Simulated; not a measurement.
# TlCl (Fm-3m): a volume series of phonon spectra

Which modes of TlCl drive its thermal expansion? The starting cell is a computed one from a database.

Program: an electronic-structure code. Level of theory: DFT LDA, scalar-relativistic, plane waves, PAW. Results are calculated unless marked as measured.

## Step 1: The structure

Symmetry: Fm-3m, No. 225, cubic system. Conventional cell: a = 6.439 Å, b = 6.439 Å, c = 6.439 Å, α = 90.00°, β = 90.00°, γ = 90.00°. Tl has 6 Cl at 3.22 Å nearest. Nearest to Cl lie 6 Tl at 3.22 Å. Farther neighbours and most contacts between anions are not listed.

As a file:

```cif
data_structure
_symmetry_space_group_name_H-M 'Fm-3m'
_symmetry_Int_Tables_number 225
_cell_length_a 6.4391
_cell_length_b 6.4391
_cell_length_c 6.4391
_cell_angle_alpha 90.000
_cell_angle_beta 90.000
_cell_angle_gamma 90.000
_cell_volume 266.98
loop_
_atom_site_label
_atom_site_type_symbol
_atom_site_symmetry_multiplicity
_atom_site_Wyckoff_symbol
_atom_site_fract_x
_atom_site_fract_y
_atom_site_fract_z
_atom_site_occupancy
Tl1 Tl 4 a 0.00000 0.00000 0.00000 1
Cl1 Cl 4 b 0.50000 0.00000 0.00000 1
```

## Step 2: Probe on a coarse mesh

A cheap single point shows whether the cell is a metal or an insulator and how far it is from rest; that sets the k-mesh and the occupations of what follows.

The input, input.yaml:

```yaml
crystal:
  lattice:
    - [0.0, 3.2195507644, 3.2195507644]
    - [3.2195507644, 0.0, 3.2195507644]
    - [3.2195507644, 3.2195507644, 0.0]
  atoms:
    - { symbol: Tl, position: [0.0, 0.0, 0.0] }
    - { symbol: Cl, position: [0.5, 0.5, 0.5] }
kpoints:
  mp_grid: { grid: [6, 6, 6] }
hamiltonian:
  xc: lda
scf:
  occupations: { method: gaussian, width: 0.1 }
output:
  forces: true
  stress: true
  eigenvalues: true
```

Command:

```console
$ dft run input.yaml --threads 2 --pin off --max-ram 5120MiB --backend cpu --events-out ev --progress --plain --runs-dir out
```

Numbers of over 12 decimals in the logs are rounded to 6 here.

The program printed:

```text
Engine: dft, aarch64-unknown-linux-gnu
Pseudopotentials: kind: paw
Pseudopotential: Tl, paw, valence charge 13, recommended cutoff 420 eV (normal), Tl.paw
Pseudopotential: Cl, paw, valence charge 7, recommended cutoff 420 eV (normal), Cl.paw
Functional definition: SPW92
  exchange = slater_x
  correlation = pw_c
Crystal: 2 atoms, lattice volume = 66.745 Å³
Basis set: ecut = 420 eV, 1291 PW (Γ)
Bands: 14, of which v1, the nominal top of the filled ones, is band 10 counted from 1 (9 counted from 0)
Symmetry: 48 space group operations
Space group: Fm-3m (ITA 225), of the structure as read, at distance tolerance 4.1e-5 Å
k-points: 16 of 216
Non-local potential: Tl, projectors of the file, l = 0: 2, l = 1: 2, l = 2: 2, l = 3: 1
Non-local potential: Cl, projectors of the file, l = 0: 2, l = 1: 2, l = 2: 2
PAW form: soft (Blöchl's): semilocal exchange-correlation on the pseudo side does not see the compensation charge
PAW frozen core: Tl, regenerated for the run's functional, and the local potential with it (the file was generated under x = pbe(κ = 0.804, μ = 0.219515), c = pbe(β = 0.066725))
PAW frozen core: Cl, regenerated for the run's functional, and the local potential with it (the file was generated under x = pbe(κ = 0.804, μ = 0.219515), c = pbe(β = 0.066725))
PAW one-centre angular grid: Tl, 590 points (default); XC on 64 Gauss nodes
PAW one-centre angular grid: Cl, 110 points (default); XC on 64 Gauss nodes
Initial density: superposition of atomic densities (neutral atoms: chi_scale 0, normalization atom), corrected by the library's trained network
Initial wavefunctions: pseudopotential atomic-orbital guess
Functional: x = slater, c = lda
SCF iter   1: F=—  HF=-12192.354583 eV  |F-HF|=—  |Δ(HF+E_count)|=         —  Δρ=6.12e-3  dr2=3.86e-2  ethr=1.77e-3  ⟨swp⟩=5.3  Hψ=1180  notcnv=0
preconditioner: auto → none  [insulator: Δε(μ)=2.040 eV  Ē_g=12.731 eV  σ=0.100 eV  W_gap=1.00  n_scr=14 (ndim 8)  ℏωp=20.3 eV  f_vac=0.074  D(μ)=0.00/eV (n_scr^D=0)  ε∞_Penn≈3.5]
SCF iter   2: F=—  HF=-12192.341477 eV  |F-HF|=—  |Δ(HF+E_count)|=   1.31e-2  Δρ=2.81e-3  dr2=4.30e-3  ethr=1.93e-4  ⟨swp⟩=2.2  Hψ=435  notcnv=0
SCF iter   3: F=—  HF=-12192.340162 eV  |F-HF|=—  |Δ(HF+E_count)|=   1.31e-3  Δρ=9.98e-4  dr2=4.85e-4  ethr=2.15e-5  ⟨swp⟩=2.0  Hψ=384  notcnv=0
SCF iter   4: F=—  HF=-12192.340008 eV  |F-HF|=—  |Δ(HF+E_count)|=   1.54e-4  Δρ=3.11e-4  dr2=4.19e-5  ethr=2.43e-6  ⟨swp⟩=1.0  Hψ=224  notcnv=0
SCF iter   5: F=—  HF=-12192.339998 eV  |F-HF|=—  |Δ(HF+E_count)|=   9.40e-6  Δρ=3.85e-5  dr2=5.72e-7  ethr=2.10e-7  ⟨swp⟩=2.1  Hψ=382  notcnv=0
SCF iter   6: F=-12192.339998 eV  HF=-12192.339998 eV  |F-HF|=6.64e-10  |Δ(HF+E_count)|=   8.86e-8  Δρ=2.76e-6  dr2=4.94e-9  ethr=5.00e-10  ⟨swp⟩=5.1  Hψ=1050  notcnv=0
SCF 1 converged in 6 iterations: F = -12192.339998 eV  dr2 = 4.94e-9
  greatest PAW one-centre occupation: 0.967 electrons in one spin orbital (limit 2), on the Tl atom at site 0 (counted from 0), in its partial waves of l = 2
SCF converged after 6 iterations
Free energy (F): -12192.339998 eV
Harris-Foulkes:  -12192.339998 eV  (|F-HF|=6.64e-10)
Internal energy: -12192.339998 eV  (E = F + TS)
E sigma→0 (E₀):  -12192.339998 eV
Fermi energy:    4.444222 eV
--- Per-component energies (eV) ---
  E_band       = -76.263451
  E_kinetic    = 490.717001
  E_local      = -1355.481114  (includes V_loc(G=0)·N_el)
  E_nonlocal   = 352.309474
  E_hartree    = 484.371925
  E_xc         = -333.998094
  E_vxc        = -263.165325  (∫ρ·V_xc dr)
  E_paw        = -10490.964072  (= ΣΔE_a)
  E_vpaw       = -269.389483  (= ΣTr[D̂ρ^β])
  E_aug_tail   = 0.000132  (compensation charges beyond the density's cutoff)
  E_ewald      = -1339.344180
  E_core_change = 0.048931  (= ΣΔE_core)
  E_smearing   = -0.000000  (= −TS)
  E_closure    = -0.000000  (closes the sum)
  Σ components = -12192.339998   (vs F -12192.339998, Δ=0.00e0)
--- Forces (eV/Å), atoms counted from 1 ---
  atom   1  Tl    -0.00000000    -0.00000000     0.00000000
  atom   2  Cl     0.00000000    -0.00000000     0.00000000
  max |Σ_I F_I| component: 7.03e-30 eV/Å
--- Stress (GPa, compression-positive) ---
       -2.530258       0.000000       0.000000
        0.000000      -2.530258       0.000000
       -0.000000       0.000000      -2.530258
  P = ⅓ Tr σ = -2.5303 GPa (-25.303 kbar)
--- Band table (eV; the first three rows and the last of 16) ---
  k-point 0: bands = [... 6 lower, -0.7950, 1.5566, 1.5566, 1.5566, 10.1158, 10.1159, 10.1159, 12.0619]
  k-point 1: bands = [... 6 lower, -1.1056, 1.5967, 1.5967, 1.9992, 8.3630, 9.3375, 9.3375, 11.7578]
  k-point 2: bands = [... 6 lower, -1.5635, 1.6830, 1.6830, 2.8338, 6.4223, 8.3398, 8.3398, 11.9297]
  k-point 15: bands = [... 6 lower, -0.7785, 0.4714, 0.8746, 2.1120, 8.0201, 8.1674, 8.4208, 11.5912]
```

It took 1.1 s on 2 threads of Arm Neoverse V2, shared host; peak memory 0.28 GiB; 1.6 s of CPU time.

Numbers from this step:

| Property | Result |
| --- | --- |
| pressure | -2.530 GPa |
| gap on the k-mesh | 2.168 eV |
| volume per atom | 33.37 Å³ |

The start is under -2.5 GPa at this level and looks like an insulator or semiconductor on this mesh.

## Step 3: Relaxation

The vibrations must be taken about the equilibrium of this functional, not about the starting cell, so the structure is relaxed.

input.yaml, the sections that differ from step 2:

```yaml
kpoints:
  mp_grid: { grid: [8, 8, 8] }
scf:
  occupations: { method: gaussian, width: 0.02 }
output:
  forces: true
  stress: true
  eigenvalues: true
  write_density: true
  write_potential: true
  elf: true
  volumetric_format: npy
relax:
  adjacent_minimum: "off"
  f_tol: 0.005
  max_steps: 80
  cell: { stress_tol: 0.05 }
# crystal, hamiltonian: as in step 2
```

The program printed:

```text
[...]
Crystal: 2 atoms, lattice volume = 66.745 Å³
Basis set: ecut = 420 eV, 1291 PW (Γ)
Bands: 14, of which v1, the nominal top of the filled ones, is band 10 counted from 1 (9 counted from 0)
Symmetry: 48 space group operations
[...]
k-points: 29 of 512
[...]
SCF iter   1: F=—  HF=-12192.354439 eV  |F-HF|=—  |Δ(HF+E_count)|=         —  Δρ=6.07e-3  dr2=3.77e-2  ethr=1.77e-3  ⟨swp⟩=6.0  Hψ=2194  notcnv=0
[...]
SCF iter   6: F=-12192.340112 eV  HF=-12192.340112 eV  |F-HF|=2.81e-9  |Δ(HF+E_count)|=   1.51e-7  Δρ=3.34e-6  dr2=8.76e-9  ethr=5.00e-10  ⟨swp⟩=8.5  Hψ=2749  notcnv=0
SCF 1 converged in 6 iterations: F = -12192.340112 eV  dr2 = 8.76e-9
[...]
relax step   1: F+E_penalty+E_count = -12192.34011244 eV  Δ(F+E_penalty+E_count) = +0.000e0 eV  max|allowed force component| = 6.623e-30 eV/Å  Δτ_max = 0.0000 Å  P = -2.533 GPa  Ω = 66.745 Å³  (6 SCF iters, dr2 threshold 1.00e-7 eV, accepted)
Crystal: 2 atoms, lattice volume = 61.834 Å³
Basis set: ecut = 420 eV, 1243 PW (Γ)
[...]
iter 1 solved again at ethr=6.40e-5 eV; its pass at ethr=3.10e-3 eV (dr2=1.28e-2 eV) is discarded
[...]
SCF iter   6: F=-12192.397096 eV  HF=-12192.397096 eV  |F-HF|=2.36e-11  |Δ(HF+E_count)|=   7.90e-8  Δρ=1.02e-6  dr2=6.71e-10  ethr=6.77e-10  ⟨swp⟩=6.0  Hψ=2234  notcnv=0
SCF 2 converged in 6 iterations: F = -12192.397096 eV  dr2 = 6.71e-10
relax step   2: F+E_penalty+E_count = -12192.39709563 eV  Δ(F+E_penalty+E_count) = -5.698e-2 eV  max|allowed force component| = 3.410e-30 eV/Å  Δτ_max = 0.0000 Å  P = -1.028 GPa  Ω = 61.834 Å³  energy of the carried Pulay correction = +4.693e-4 eV  (6 SCF iters, dr2 threshold 2.00e-7 eV, accepted)
Crystal: 2 atoms, lattice volume = 58.878 Å³
Basis set: ecut = 420 eV, 1139 PW (Γ)
[...]
SCF iter   5: F=-12192.404580 eV  HF=-12192.404580 eV  |F-HF|=2.95e-8  |Δ(HF+E_count)|=   3.50e-7  Δρ=1.27e-5  dr2=5.78e-8  ethr=1.00e-9  ⟨swp⟩=9.2  Hψ=2968  notcnv=0
SCF 3 converged in 5 iterations: F = -12192.404580 eV  dr2 = 5.78e-8
relax step   3: F+E_penalty+E_count = -12192.40458019 eV  Δ(F+E_penalty+E_count) = -7.485e-3 eV  max|allowed force component| = 2.380e-29 eV/Å  Δτ_max = 0.0000 Å  P = +0.316 GPa  Ω = 58.878 Å³  energy of the carried Pulay correction = +7.697e-4 eV  (5 SCF iters, dr2 threshold 2.00e-7 eV, accepted)
[...]
relax step   4: F+E_penalty+E_count = -12192.40512095 eV  Δ(F+E_penalty+E_count) = -5.408e-4 eV  max|allowed force component| = 3.713e-30 eV/Å  Δτ_max = 0.0000 Å  P = +0.003 GPa  Ω = 59.492 Å³  energy of the carried Pulay correction = +7.062e-4 eV  (4 SCF iters, dr2 threshold 2.00e-7 eV, accepted)
[...]
SCF iter   6: F=-12192.404503 eV  HF=-12192.404503 eV  |F-HF|=0.00e0  |Δ(HF+E_count)|=  3.09e-11  Δρ=8.84e-8  dr2=1.15e-12  ethr=1.00e-12  ⟨swp⟩=5.1  Hψ=1547  notcnv=0
SCF 5 converged in 6 iterations: F = -12192.404503 eV  dr2 = 1.15e-12
relax step   5: F+E_penalty+E_count = -12192.40450321 eV  Δ(F+E_penalty+E_count) = +6.177e-4 eV  max|allowed force component| = 5.177e-30 eV/Å  Δτ_max = 0.0000 Å  P = -0.002 GPa  Ω = 59.492 Å³  stress off target by 2.29e-3 GPa  SCF on the basis re-selected at this cell (its energy is not comparable with the rows above)  (6 SCF iters)
basis re-selected at this cell: Δ(F+E_penalty+E_count) = +6.177e-4 eV, ΔP = -0.005 GPa vs the last step (what re-selecting the basis moved, of the pressure what is left beyond the Pulay correction that the steps carried, after the strain that the cell walked since its last selection, with what the two solves' SCF thresholds leave and, on support functions, any second-order correction that the steps lacked; it is no measure of the basis error at this ecutwfc). The dense FFT grid was sized anew with the basis: this SCF ran on 30×30×30 points, the steps before it on 32×32×32, so part of this shift can come from that change (see relax.cell in the input reference). [rest of the remark cut]
SCF converged after 6 iterations
Free energy (F): -12192.404503 eV
[...]
Internal energy: -12192.404503 eV  (E = F + TS)
E sigma→0 (E₀):  -12192.404503 eV
Fermi energy:    5.783610 eV
[...]
--- Stress (GPa, compression-positive) ---
       -0.002287      -0.000000      -0.000000
       -0.000000      -0.002287       0.000000
       -0.000000       0.000000      -0.002287
  P = ⅓ Tr σ = -0.0023 GPa (-0.023 kbar)
--- Band table (eV; the first three rows and the last of 29) ---
  k-point 0: bands = [... 6 lower, 0.4608, 2.4622, 2.4622, 2.4622, 11.9017, 11.9017, 11.9017, 13.3331]
  k-point 1: bands = [... 6 lower, 0.1372, 2.4970, 2.4970, 2.8673, 10.5068, 11.2364, 11.2364, 13.2145]
  k-point 2: bands = [... 6 lower, -0.4081, 2.5850, 2.5850, 3.6576, 8.7069, 10.2292, 10.2292, 13.1639]
  k-point 28: bands = [... 6 lower, 0.1174, 1.3963, 1.3963, 3.7256, 8.9452, 9.6891, 9.6891, 14.4535]
--- Relaxed structure (4 steps of the walk, 4 accepted, 1 SCFs on fresh bases) ---
  F+E_penalty+E_count = -12192.40450321 eV   max|allowed force component| = 5.177e-30 eV/Å   (the final SCF, on the basis selected at the relaxed cell)
  cell:  # Å, volume = 59.4916 Å³
    - [0, 3.098432, 3.098432]
    - [3.098432, 0, 3.098432]
    - [3.098432, 3.098432, 0]
  atoms:
    - { symbol: Tl, position: [0, 0, 0] }
    - { symbol: Cl, position: [0.5, 0.5, 0.5] }
```

The job ended after 4.5 s (2 threads; peak memory 0.33 GiB).

The steps of the relaxation:

```csv
step,energy less that of the first step (eV),largest force component (eV/Å),pressure (GPa),volume (Å³)
1,0.0000,0.0000,-2.53,66.74
2,-0.0570,0.0000,-1.03,61.83
3,-0.0645,0.0000,0.32,58.88
4,-0.0650,0.0000,0.00,59.49
5*,-0.0644,0.0000,0.00,59.49
```

Relaxation steps marked * repeat the geometry before them on a plane-wave basis chosen anew for their cell, so energy and pressure can jump there.

Forces are held to the 48 operations that the run works with; a distortion that breaks them can't arise in this run.

```csv
"conventional cell, symmetrised",before,after,change
a (Å),6.439,6.197,-3.8 %
b (Å),6.439,6.197,-3.8 %
c (Å),6.439,6.197,-3.8 %
volume (Å³/atom),33.37,29.75,-10.9 %
```

The relaxed structure:

```xyz
2
Lattice="0.0000 3.0984 3.0984 3.0984 0.0000 3.0984 3.0984 3.0984 0.0000" Properties=species:S:1:pos:R:3 pbc="T T T"
Tl    0.0000    0.0000    0.0000
Cl    3.0984    3.0984    3.0984
```

This step gave:

```yaml
pressure: -0.002287 GPa
gap_on_the_k_mesh: 1.725 eV
volume_per_atom: 29.75 Å³
```

ELF in the ac plane of the conventional cell at fractional y = 0.000, with atoms of Tl and Cl within 0.2 Å of it. It is the smooth field of the valence electrons, not physical close to the nuclei.

Ten even steps from '0' (0.02) to '9' (0.85), each cell a mean:
```
02431699689832430
34421599999721343
44310268987410234
21100013332100012
32100011211000123
88620134443201478
99841244334312799
69961342003413898
48961341003423996
89951343124413899
99830244444311699
65310123332100256
11000001111000011
32200135664200123
44420389998611344
13421599899821442
01431698469832430
```
Columns run along a (6.2 Å), rows up along c (6.2 Å), edges of the conventional cell, whose origin can differ from the input's. Atoms in or near the plane, at fractional coordinates: Tl at (0.00, 0.00), Tl at (0.50, 0.50), Cl at (0.50, 0.00), Cl at (0.00, 0.50).

Electrostatic potential energy in the ac plane of the conventional cell at fractional y = 0.000, with atoms of Tl and Cl within 0.2 Å of it. With pseudopotentials it is smooth inside the atoms' cores, unlike the true potential.

Ten even steps from '_' (-43 eV) to '@' (9 eV), each cell a mean:
```
____==%%@@@@**..____==%%@@@@**..__
..--**@@@@@@%%++--==##@@@@@@%%==..
**##%%@@@@@@@@@@%%%%@@@@@@@@@@%%**
@@@@@@@@@@@@@@@@@@@@@@@@@@@@@@@@@@
@@@@@@@@@@@@@@@@@@@@@@@@@@@@@@@@@@
%%@@@@@@@@@@%%##**##%%@@@@@@@@@@%%
--++%%@@@@@@**--..::++%%@@@@@@##==
__..##@@@@%%==______::##@@@@%%==__
____**@@@@%%--__..__..**@@@@%%--__
__--##@@@@%%++..____--##@@@@@@++..
**##@@@@@@@@%%++--==**%%@@@@@@%%**
@@@@@@@@@@@@@@%%%%%%@@@@@@@@@@@@@@
@@@@@@@@@@@@@@@@@@@@@@@@@@@@@@@@@@
%%%%@@@@@@@@@@@@@@@@@@@@@@@@@@@@%%
--++%%@@@@@@@@##**##%%@@@@@@%%**==
__..++%%@@@@##--__..++@@@@@@##--__
..__--%%@@@@**______--%%@@@@**..__
```
Columns run along a (6.2 Å; values clipped at the 3rd and 97th percentile), rows up along c (6.2 Å), edges of the conventional cell, whose origin can differ from the input's. Atoms in or near the plane, at fractional coordinates: Tl at (0.00, 0.00), Tl at (0.50, 0.50), Cl at (0.50, 0.00), Cl at (0.00, 0.50).

Valence density in the ac plane of the conventional cell at fractional y = 0.000, with atoms of Tl and Cl within 0.2 Å of it. It is the smooth field of the valence electrons, not physical close to the nuclei.

Ten steps, logarithmic in the rise over the least value, from '_' (0.0 e/Å³) to '@' (7.8 e/Å³), each cell a mean:
```
@@%%**--..--++**++****==::::==##@@
##**==::..::==++****++--....--++##
++==::..__..::--====--..____::--==
::::..______..::::::..________..::
::....______..::::::..________..::
==--::..__..::======--..____..--==
**++==::..::==**####++--....--++**
++**++--..--**%%@@@@##==::::==****
--**++--::--**%%@@@@##==::::==**++
****==::..--++##%%%%**==::::--++**
++==--......--++****==::....::==++
--::..______..------::..____..::--
::..________....::....________....
--::..______..::----::..____..::--
**++--..__..--==++++==::....::==**
%%##++::..::==******++--..::==**%%
@@%%**--::--++**--++**==::::++##@@
```
Columns run along a (6.2 Å), rows up along c (6.2 Å), edges of the conventional cell, whose origin can differ from the input's. Atoms in or near the plane, at fractional coordinates: Tl at (0.00, 0.00), Tl at (0.50, 0.50), Cl at (0.50, 0.00), Cl at (0.00, 0.50).

The relaxation ends with a pressure of 0.00 GPa.

[end of part 1 of 5]

[Logs are printed without paths, hosts, clocks, repeated set-up lines and the standing remarks that a program may print on its own settings, such as how far it seeks lower states.]

[Hosts, paths, dates, database ids (printed as entryN), source tags and the programs' standing remarks are cut or masked in the printed files.]

[A step with changed settings may run another functional than the one named; its input shows which.]

[Of the runs on displaced cells, only some may be shown.]
